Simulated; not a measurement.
**Charge state +1 of P_i (6-fold void) in BP (F-43m)**

How does the lattice of BP (F-43m) respond to P_i (6-fold void) at charge +1, and which states lie at the filling edge? The model is a cell of 54 host atoms with 1 P put in.

Method: plane-wave PAW DFT, r2SCAN; relaxation and single points of a defect supercell at fixed charge in a uniform background.

## (1) Set-up

The cell holds 55 atoms: 27 B and 28 P. Cell: a = 9.623 Å, b = 9.623 Å, c = 9.623 Å, α = 60.0°, β = 60.0°, γ = 60.0°. It derives from BP (space group F-43m). Nearest the centre at fractional (0.792, 0.125, 0.292): P55 at 0.00 Å, P38 at 1.88 Å, B3 at 1.88 Å, B45 at 1.88 Å, P50 at 1.88 Å, P20 at 1.88 Å, B39 at 1.88 Å, P52 at 2.95 Å. The cell carries charge +1.

Coordinates:

```xyz
55
Lattice="0.0000 6.8048 6.8048 6.8048 0.0000 6.8048 6.8048 6.8048 0.0000" Properties=species:S:1:pos:R:3 pbc="T T T"
B     0.0000    0.0000    0.0000
P     3.4024    3.4024    3.4024
B     2.2683    2.2683    0.0000
P     5.6707    5.6707    3.4024
B     4.5365    4.5365    0.0000
P     7.9389    7.9389    3.4024
B     2.2683    0.0000    2.2683
P     5.6707    3.4024    5.6707
B     4.5365    2.2683    2.2683
P     7.9389    5.6707    5.6707
B     6.8048    4.5365    2.2683
P    10.2072    7.9389    5.6707
B     4.5365    0.0000    4.5365
P     7.9389    3.4024    7.9389
B     6.8048    2.2683    4.5365
P    10.2072    5.6707    7.9389
B     9.0731    4.5365    4.5365
P    12.4755    7.9389    7.9389
B     0.0000    2.2683    2.2683
P     3.4024    5.6707    5.6707
B     2.2683    4.5365    2.2683
P     5.6707    7.9389    5.6707
B     4.5365    6.8048    2.2683
P     7.9389   10.2072    5.6707
B     2.2683    2.2683    4.5365
P     5.6707    5.6707    7.9389
B     4.5365    4.5365    4.5365
P     7.9389    7.9389    7.9389
B     6.8048    6.8048    4.5365
P    10.2072   10.2072    7.9389
B     4.5365    2.2683    6.8048
P     7.9389    5.6707   10.2072
B     6.8048    4.5365    6.8048
P    10.2072    7.9389   10.2072
B     9.0731    6.8048    6.8048
P    12.4755   10.2072   10.2072
B     0.0000    4.5365    4.5365
P     3.4024    7.9389    7.9389
B     2.2683    6.8048    4.5365
P     5.6707   10.2072    7.9389
B     4.5365    9.0731    4.5365
P     7.9389   12.4755    7.9389
B     2.2683    4.5365    6.8048
P     5.6707    7.9389   10.2072
B     4.5365    6.8048    6.8048
P     7.9389   10.2072   10.2072
B     6.8048    9.0731    6.8048
P    10.2072   12.4755   10.2072
B     4.5365    4.5365    9.0731
P     7.9389    7.9389   12.4755
B     6.8048    6.8048    9.0731
P    10.2072   10.2072   12.4755
B     9.0731    9.0731    9.0731
P    12.4755   12.4755   12.4755
P     2.8353    7.3719    6.2377
```

Screening for the image-charge correction: ε∞ = 9.31, ε0 = 9.42, computed on the host (DFPT, PBEsol, on the r2SCAN cell), and a cell off the functional's own equilibrium shifts the ionic part.

The cell's shortest repeat is 9.6 Å.

## (2) Geometry, r2SCAN

Random displacements of about 0.05 Å break the site symmetry at the start, so that the relaxation can reach a distorted minimum if there is one. Forces are taken on a 2×2×2 shifted mesh. The cell holds 1 electron fewer than the neutral one, with a uniform background that keeps it neutral on the whole.

qp1.relax/input.yaml reads:

```yaml
crystal:
  lattice:
    - [0.0, 2.26826757, 2.26826757]
    - [2.26826757, 0.0, 2.26826757]
    - [2.26826757, 2.26826757, 0.0]
  atoms:
    - { symbol: B, position: [0.0, 0.0, 0.0] }
    - { symbol: P, position: [0.75, 0.75, 0.75] }
  supercell: [3, 3, 3]
  defects:
    - { interstitial: { symbol: P, position: [0.791667, 0.125, 0.291667] } }
total_charge: 1
basis:
  ecutwfc: 500
  xc_grid: 2
hamiltonian:
  xc: r2scan
kpoints:
  mp_grid: { grid: [2, 2, 2], shift: [0.5, 0.5, 0.5] }
scf:
  occupations: { method: fixed }
  max_iter: 60
output:
  forces: true
  charged_corrections: { epsilon: 9.31, static_epsilon: 9.42 }
relax:
  f_tol: 0.02
  max_steps: 80
  random_displacement: { amplitude: 0.05, seed: 9551 }
checkpoint:
  write: "../qp1.relax.run"
  compress: false
  write_wavefunctions: true
  write_every: 100000
```

On the command line:

```bash
$ dft run input.yaml --threads 4 --pin off --max-ram 7536MiB --backend cpu --events-out ev --progress --plain --runs-dir out
```

Numbers of over 12 decimals in the logs are rounded to 6 here.

The program printed:

```text
[... repeated set-up lines and file paths are left out, and long positions are rounded to six places ...]
Engine: dft, aarch64-unknown-linux-gnu
Pseudopotentials: kind: paw
Pseudopotential: B, paw, valence charge 3, recommended cutoff 500 eV (meta_gga), B.paw
Pseudopotential: P, paw, valence charge 5, recommended cutoff 500 eV (meta_gga), P.paw
Functional definition: r2SCAN
  parameter k0 = 0.174
  parameter k1 = 0.065
  parameter a1 = 4.9479
  exchange = r2scan_x(k0 = k0, k1 = k1, a1 = a1)
  correlation = r2scan_c
Crystal: 55 atoms, lattice volume = 630.197 Å³
Basis set: ecut = 500 eV, 16049 PW (Γ), exchange–correlation on 144×144×144 points (8 copies of the dense FFT grid, shifted against one another)
Bands: 165, of which v1, the nominal top of the filled ones, is band 110 counted from 1 (109 counted from 0)
Symmetry: 1 space group operations
k-points: 4 of 8 (time reversal used)
Non-local potential: B, projectors of the file, l = 0: 2, l = 1: 2, l = 2: 1
Non-local potential: P, projectors of the file, l = 0: 2, l = 1: 2, l = 2: 2
PAW form: soft (Blöchl's): semilocal exchange-correlation on the pseudo side does not see the compensation charge
PAW frozen core: B, regenerated for the run's functional (the file was generated under x = pbe(κ = 0.804, μ = 0.219515), c = pbe(β = 0.066725))
PAW frozen core: P, regenerated for the run's functional (the file was generated under x = pbe(κ = 0.804, μ = 0.219515), c = pbe(β = 0.066725))
PAW one-centre angular grid: B, 302 points (default); XC on 160 Gauss nodes
PAW one-centre angular grid: P, 302 points (default); XC on 160 Gauss nodes
Initial density: superposition of atomic densities (neutral atoms scaled as one to the charged cell's electrons: chi_scale 0, normalization atom), corrected by the library's trained network
Initial wavefunctions: pseudopotential atomic-orbital guess
Functional: x = r2scan, c = r2scan; τ floored in thin density (d = 2e-4 eV/Å³)
SCF iter   1: F=—  HF=-25505.095966 eV  |F-HF|=—  |Δ(HF+E_count)|=         —  Δρ=6.65e-3  dr2=2.95e-1  dr2_τ=3.71e0  ethr=1.77e-3  ⟨swp⟩=6.0  Hψ=2516  notcnv=0  defer=210
preconditioner: auto → Resta (q_TF=auto, 2.289 Å⁻¹)  ε∞=4.6  [insulator: Δε(μ)=0.678 eV  Ē_g=11.529 eV  n_scr=136 (ndim 8)  ℏωp=21.9 eV  f_vac=0.000  ε∞_Penn≈4.6]
SCF iter   2: F=—  HF=-25506.016125 eV  |F-HF|=—  |Δ(HF+E_count)|=   9.20e-1  Δρ=4.23e-3  dr2=8.28e-2  dr2_τ=1.61e-3  ethr=1.34e-4  ⟨swp⟩=3.0  Hψ=1152  notcnv=0  defer=212
SCF iter   3: F=—  HF=-25506.010049 eV  |F-HF|=—  |Δ(HF+E_count)|=   6.08e-3  Δρ=7.38e-4  dr2=8.50e-3  dr2_τ=7.68e-4  ethr=3.76e-5  ⟨swp⟩=3.8  Hψ=928  notcnv=0  defer=212
SCF iter   4: F=—  HF=-25506.008633 eV  |F-HF|=—  |Δ(HF+E_count)|=   1.42e-3  Δρ=2.43e-4  dr2=3.35e-4  dr2_τ=4.77e-5  ethr=3.86e-6  ⟨swp⟩=3.0  Hψ=885  notcnv=0  defer=212
SCF iter   5: F=—  HF=-25506.008716 eV  |F-HF|=—  |Δ(HF+E_count)|=   8.29e-5  Δρ=8.19e-5  dr2=4.65e-5  dr2_τ=2.27e-6  ethr=1.52e-7  ⟨swp⟩=3.0  Hψ=914  notcnv=0  defer=212
SCF iter   6: F=-25506.008729 eV  HF=-25506.008732 eV  |F-HF|=3.64e-6  |Δ(HF+E_count)|=   1.67e-5  Δρ=2.10e-5  dr2=6.57e-6  dr2_τ=2.80e-7  ethr=4.55e-9  ⟨swp⟩=6.0  Hψ=2202  notcnv=0
SCF 1 converged in 6 iterations: F = -25506.008729 eV  dr2 = 6.57e-6
  greatest PAW one-centre occupation: 0.845 electrons in one spin orbital (limit 2), on the P atom at site 54 (counted from 0), in its partial waves of l = 0
relax step   1: F+E_penalty+E_count = -25506.00872884 eV  Δ(F+E_penalty+E_count) = +0.000e0 eV  max|allowed force component| = 1.107e1 eV/Å  Δτ_max = 0.0000 Å  (6 SCF iters, dr2 threshold 1.00e-5 eV, accepted)
[... the SCF cycles and remarks between the steps are left out from here to the last step ...]
relax step   2: F+E_penalty+E_count = -25510.04500430 eV  Δ(F+E_penalty+E_count) = -4.036e0 eV  max|allowed force component| = 3.808e0 eV/Å  Δτ_max = 0.1583 Å  (5 SCF iters, dr2 threshold 1.00e-4 eV, accepted)
relax step   3: F+E_penalty+E_count = -25510.99960967 eV  Δ(F+E_penalty+E_count) = -9.546e-1 eV  max|allowed force component| = 2.870e-1 eV/Å  Δτ_max = 0.1473 Å  (5 SCF iters, dr2 threshold 1.00e-4 eV, accepted)
relax step   4: F+E_penalty+E_count = -25510.99166068 eV  Δ(F+E_penalty+E_count) = +7.949e-3 eV  max|allowed force component| = 6.566e-1 eV/Å  Δτ_max = 0.1448 Å  (5 SCF iters, dr2 threshold 5.15e-6 eV, rejected (line search))
relax step   5: F+E_penalty+E_count = -25511.02196593 eV  Δ(F+E_penalty+E_count) = -2.236e-2 eV  max|allowed force component| = 6.108e-2 eV/Å  Δτ_max = 0.0606 Å  (6 SCF iters, accepted)
relax step   6: F+E_penalty+E_count = -25511.02268376 eV  Δ(F+E_penalty+E_count) = -7.178e-4 eV  max|allowed force component| = 2.759e-2 eV/Å  Δτ_max = 0.0057 Å  (5 SCF iters, accepted)
relax step   7: F+E_penalty+E_count = -25511.02319384 eV  Δ(F+E_penalty+E_count) = -5.101e-4 eV  max|allowed force component| = 3.173e-2 eV/Å  Δτ_max = 0.0189 Å  (5 SCF iters, accepted)
relax step   8: F+E_penalty+E_count = -25511.02477302 eV  Δ(F+E_penalty+E_count) = -1.579e-3 eV  max|allowed force component| = 7.700e-2 eV/Å  Δτ_max = 0.0418 Å  (6 SCF iters, accepted)
relax step   9: F+E_penalty+E_count = -25511.03538028 eV  Δ(F+E_penalty+E_count) = -1.061e-2 eV  max|allowed force component| = 7.456e-1 eV/Å  Δτ_max = 0.1951 Å  (6 SCF iters, dr2 threshold 5.93e-6 eV, accepted)
relax step  10: F+E_penalty+E_count = -25511.12835819 eV  Δ(F+E_penalty+E_count) = -9.298e-2 eV  max|allowed force component| = 1.224e0 eV/Å  Δτ_max = 0.2000 Å  (5 SCF iters, dr2 threshold 1.00e-4 eV, accepted)
relax step  11: F+E_penalty+E_count = -25511.24266188 eV  Δ(F+E_penalty+E_count) = -1.143e-1 eV  max|allowed force component| = 6.078e-1 eV/Å  Δτ_max = 0.0547 Å  (4 SCF iters, dr2 threshold 1.00e-4 eV, accepted)
relax step  12: F+E_penalty+E_count = -25511.44591419 eV  Δ(F+E_penalty+E_count) = -2.033e-1 eV  max|allowed force component| = 6.269e-1 eV/Å  Δτ_max = 0.2000 Å  (5 SCF iters, dr2 threshold 9.12e-5 eV, accepted)
relax step  13: F+E_penalty+E_count = -25511.48075191 eV  Δ(F+E_penalty+E_count) = -3.484e-2 eV  max|allowed force component| = 4.410e-1 eV/Å  Δτ_max = 0.1553 Å  (5 SCF iters, dr2 threshold 9.70e-5 eV, accepted)
relax step  14: F+E_penalty+E_count = -25511.48888402 eV  Δ(F+E_penalty+E_count) = -8.132e-3 eV  max|allowed force component| = 3.997e-1 eV/Å  Δτ_max = 0.1080 Å  (5 SCF iters, dr2 threshold 9.63e-5 eV, accepted)
relax step  15: F+E_penalty+E_count = -25511.51847064 eV  Δ(F+E_penalty+E_count) = -2.959e-2 eV  max|allowed force component| = 1.430e-1 eV/Å  Δτ_max = 0.0648 Å  (4 SCF iters, dr2 threshold 7.91e-5 eV, accepted)
relax step  16: F+E_penalty+E_count = -25511.52130338 eV  Δ(F+E_penalty+E_count) = -2.833e-3 eV  max|allowed force component| = 5.107e-2 eV/Å  Δτ_max = 0.0116 Å  (4 SCF iters, dr2 threshold 2.62e-6 eV, accepted)
SCF iter   1: F=—  HF=-25511.521733 eV  |F-HF|=—  |Δ(HF+E_count)|=         —  Δρ=1.95e-4  dr2=2.25e-4  dr2_τ=9.52e-5  ethr=6.50e-7  ⟨swp⟩=5.0  Hψ=1330  notcnv=0  defer=212
SCF iter   2: F=—  HF=-25511.521758 eV  |F-HF|=—  |Δ(HF+E_count)|=   2.49e-5  Δρ=1.04e-4  dr2=4.77e-5  dr2_τ=6.19e-7  ethr=1.02e-7  ⟨swp⟩=2.8  Hψ=994  notcnv=0  defer=212
SCF iter   3: F=—  HF=-25511.521528 eV  |F-HF|=—  |Δ(HF+E_count)|=   2.30e-4  Δρ=1.93e-5  dr2=1.64e-6  dr2_τ=1.12e-7  ethr=2.17e-8  ⟨swp⟩=2.5  Hψ=923  notcnv=0  defer=212
SCF iter   4: F=-25511.521528 eV  HF=-25511.521528 eV  |F-HF|=1.60e-8  |Δ(HF+E_count)|=   2.26e-7  Δρ=3.66e-6  dr2=6.30e-8  dr2_τ=2.45e-9  ethr=4.55e-11  ⟨swp⟩=4.0  Hψ=2396  notcnv=0
SCF 17 converged in 4 iterations: F = -25511.521528 eV  dr2 = 6.30e-8
relax step  17: F+E_penalty+E_count = -25511.52152840 eV  Δ(F+E_penalty+E_count) = -2.250e-4 eV  max|allowed force component| = 3.666e-3 eV/Å  Δτ_max = 0.0025 Å  (4 SCF iters, accepted)
NSCF: frozen V_eff on 4 k-points
the band table was solved once a step of the walk had ended and its energy, with any forces and stress, was formed, with the checks that follow a solve (3820 applications of the Hamiltonian). They found nothing against the state; [...]
iter 1 solved again at ethr=2.86e-11 eV; its pass at ethr=3.10e-3 eV (dr2=6.30e-8 eV) is discarded
SCF iter   1: F=—  HF=-25511.521528 eV  |F-HF|=—  |Δ(HF+E_count)|=         —  Δρ=3.66e-6  dr2=6.31e-8  dr2_τ=2.45e-9  ethr=2.86e-11  ⟨swp⟩=1.0  Hψ=1836  notcnv=0
SCF iter   2: F=-25511.521528 eV  HF=-25511.521528 eV  |F-HF|=1.08e-8  |Δ(HF+E_count)|=   1.60e-8  Δρ=2.22e-6  dr2=2.05e-8  dr2_τ=2.77e-10  ethr=2.86e-11  ⟨swp⟩=4.0  Hψ=1528  notcnv=0
SCF 18 converged in 2 iterations: F = -25511.521528 eV  dr2 = 2.05e-8
NSCF: frozen V_eff on 4 k-points
the band table was solved once a step of the walk had ended and its energy, with any forces and stress, was formed, with the checks that follow a solve (2424 applications of the Hamiltonian). They found nothing against the state; [...]
SCF converged after 2 iterations
Free energy (F): -25511.521528 eV
Harris-Foulkes:  -25511.521528 eV  (|F-HF|=1.08e-8)
Internal energy: -25511.521528 eV  (E = F + TS)
E sigma→0 (E₀):  -25511.521528 eV
Fermi energy:    9.807871 eV
--- Per-component energies (eV) ---
  E_band       = 578.779274
  E_kinetic    = 3368.314653
  E_local      = -1831.915532  (includes V_loc(G=0)·N_el)
  E_nonlocal   = 1230.485266
  E_hartree    = 478.451830
  E_xc         = -2518.328728
  E_vxc        = -2986.162888  (∫ρ·V_xc dr)
  E_paw        = -18284.425166  (= ΣΔE_a)
  E_vpaw       = -295.468401  (= ΣTr[D̂ρ^β])
  E_aug_tail   = -0.000027  (compensation charges beyond the density's cutoff)
  E_vtau       = 136.622459  (kinetic-family band-sum trace: ∫τ·v_τ [+ j·A + Jᵃ·Aᵃ] dr)
  E_ewald      = -7951.062309
  E_core_change = -3.041516  (= ΣΔE_core)
  E_smearing   = -0.000000  (= −TS)
  E_closure    = 0.000000  (closes the sum)
  E_deformation_potential = 16.644493  (in the stress; not in F)
  Σ components = -25511.521528   (vs F -25511.521528, Δ=0.00e0)
--- Forces (eV/Å), atoms counted from 1 ---
  atom   1  B     -0.00015968     0.00007696     0.00108810
  atom   2  P     -0.00056079     0.00002137    -0.00085206
  atom   3  B     -0.00312208     0.00250889     0.00061358
  [... 16 atoms left out ...]
  atom  20  P      0.00078427     0.00105942     0.00032812
  [... 1 atom left out ...]
  atom  22  P     -0.00242897    -0.00080204    -0.00050720
  [... 15 atoms left out ...]
  atom  38  P     -0.00002167    -0.00040644     0.00223769
  atom  39  B      0.00156913     0.00245560    -0.00059133
  [... 1 atom left out ...]
  atom  41  B     -0.00060404    -0.00070454     0.00160127
  [... 3 atoms left out ...]
  atom  45  B      0.00257522    -0.00278682     0.00101853
  [... 4 atoms left out ...]
  atom  50  P      0.00123809     0.00208071     0.00125368
  [... 1 atom left out ...]
  atom  52  P     -0.00070659    -0.00264670    -0.00052374
  [... 2 atoms left out ...]
  atom  55  P      0.00257833     0.00364584     0.00043927
  max |Σ_I F_I| component: 2.19e-3 eV/Å
--- Charged-cell corrections in eV (Makov–Payne, q = +1.000 e, ε = 9.420) ---
  F (periodic)     = -25511.521528  (uncorrected; the corrections below are reported, never added to it)
  E_corr1          = +0.257485  (monopole, q²α_M/2εL)
  F Makov-Payne    = -25511.264044  (F + E_corr1; no measured alignment; for a localised charge, not one spread in a band: unchecked)
  no potential alignment in this run, which stands beside a crystal: run the host's input off dft write-host-input, and read the two finished runs by dft place-levels (neither reads a slab, a wire or a sheet, whose cell leaves a vacuum)
--- Band table (eV) ---
  k-point 0: bands = ["-7.0986", "-6.0302", "-5.4411", "-5.2702", [... 157 left out ...] "15.9468", "16.4979", "16.6874", "16.8792"]
  k-point 1: bands = ["-6.9070", "-6.2449", "-5.7935", "-5.5086", [... 157 left out ...] "15.9263", "15.9735", "16.0101", "16.0690"]
  [... further k-points left out ...]
--- Relaxed structure (17 steps of the walk, 16 accepted, 0 SCFs on fresh bases) ---
  F+E_penalty+E_count = -25511.52152840 eV   max|allowed force component| = 3.666e-3 eV/Å
  atoms:
    - { symbol: B, position: [0.006120, 0.004703, -0.011212] }
    - { symbol: P, position: [0.251994, 0.251312, 0.248318] }
    - { symbol: B, position: [0.015345, 0.001099, 0.329722] }
    [... 16 atoms left out ...]
    - { symbol: P, position: [0.573806, 0.296159, 0.226299] }
    [... 1 atom left out ...]
    - { symbol: P, position: [0.582786, 0.252660, 0.581382] }
    [... 15 atoms left out ...]
    - { symbol: P, position: [0.921525, 0.256108, 0.246183] }
    - { symbol: B, position: [0.613835, -0.051566, 0.392301] }
    [... 1 atom left out ...]
    - { symbol: B, position: [0.665962, 0.000531, 0.663659] }
    [... 3 atoms left out ...]
    - { symbol: B, position: [0.666512, 0.349934, 0.329724] }
    [... 4 atoms left out ...]
    - { symbol: P, position: [0.961519, 0.908415, 0.226319] }
    [... 1 atom left out ...]
    - { symbol: P, position: [0.918086, 0.917366, 0.581380] }
    [... 2 atoms left out ...]
    - { symbol: P, position: [0.733569, 0.068212, 0.342576] }
```

It took 6.3 min on 4 threads of Arm Neoverse V2, shared host; peak memory 3 GiB; 24 min of CPU time.

Step by step:

```
step  energy less that of the first step (eV)  largest force component (eV/Å)
   1                                   0.0000                         11.0692
   2                                  -4.0363                          3.8084
   3                                  -4.9909                          0.2870
   4                                  -4.9829                          0.6566
   5                                  -5.0132                          0.0611
   6                                  -5.0140                          0.0276
   7                                  -5.0145                          0.0317
   8                                  -5.0160                          0.0770
   9                                  -5.0267                          0.7456
  10                                  -5.1196                          1.2236
  11                                  -5.2339                          0.6078
  12                                  -5.4372                          0.6269
  13                                  -5.4720                          0.4410
  14                                  -5.4802                          0.3997
  15                                  -5.5097                          0.1430
  16                                  -5.5126                          0.0511
  17                                  -5.5128                          0.0037
```

Relaxation step 4 was tried and not accepted.

The atoms that moved most (Å, from the sites as typed, ahead of the random displacement, the mean shift of all atoms taken out):

```csv
atom,dx,dy,dz,length
P55,-0.049,-0.049,-0.777,0.780
B39,0.042,0.042,-0.706,0.708
P20,0.144,-0.226,0.254,0.369
P50,-0.226,0.144,0.254,0.369
P34,0.104,0.105,-0.278,0.315
B45,0.080,-0.026,0.117,0.144
B3,-0.026,0.080,0.116,0.144
P32,-0.051,-0.051,-0.091,0.116
```

The largest force component ends at 0.0037 eV/Å, within the tolerance of 0.02 eV/Å. The energy fell by 5.51 eV, counted from the randomly displaced start.

Neighbours of P55 at the end:

| atom | distance (Å) |
| --- | --- |
| B39 | 1.764 |
| P20 | 2.079 |
| P50 | 2.079 |
| B45 | 2.404 |
| B3 | 2.404 |
| P34 | 2.549 |
| B41 | 2.607 |
| P38 | 2.705 |

Among the bonds that opened: B39–P50 1.96 to 2.81 Å; B39–P20 1.96 to 2.81 Å.

[end of part 1 of 2]

[Logs are printed without paths, hosts, clocks, repeated set-up lines and the standing remarks that a program may print on its own settings, such as how far it seeks lower states.]

[Hosts, paths, dates, database ids (printed as entryN), source tags and the programs' standing remarks are cut or masked in the printed files.]

[A defect's name tells the site on which it was built; relaxed atoms can leave that site.]

[For some hosts the program warned that the k-mesh of the response run may be too coarse for force constants and the static dielectric constant; such warnings are not shown here.]
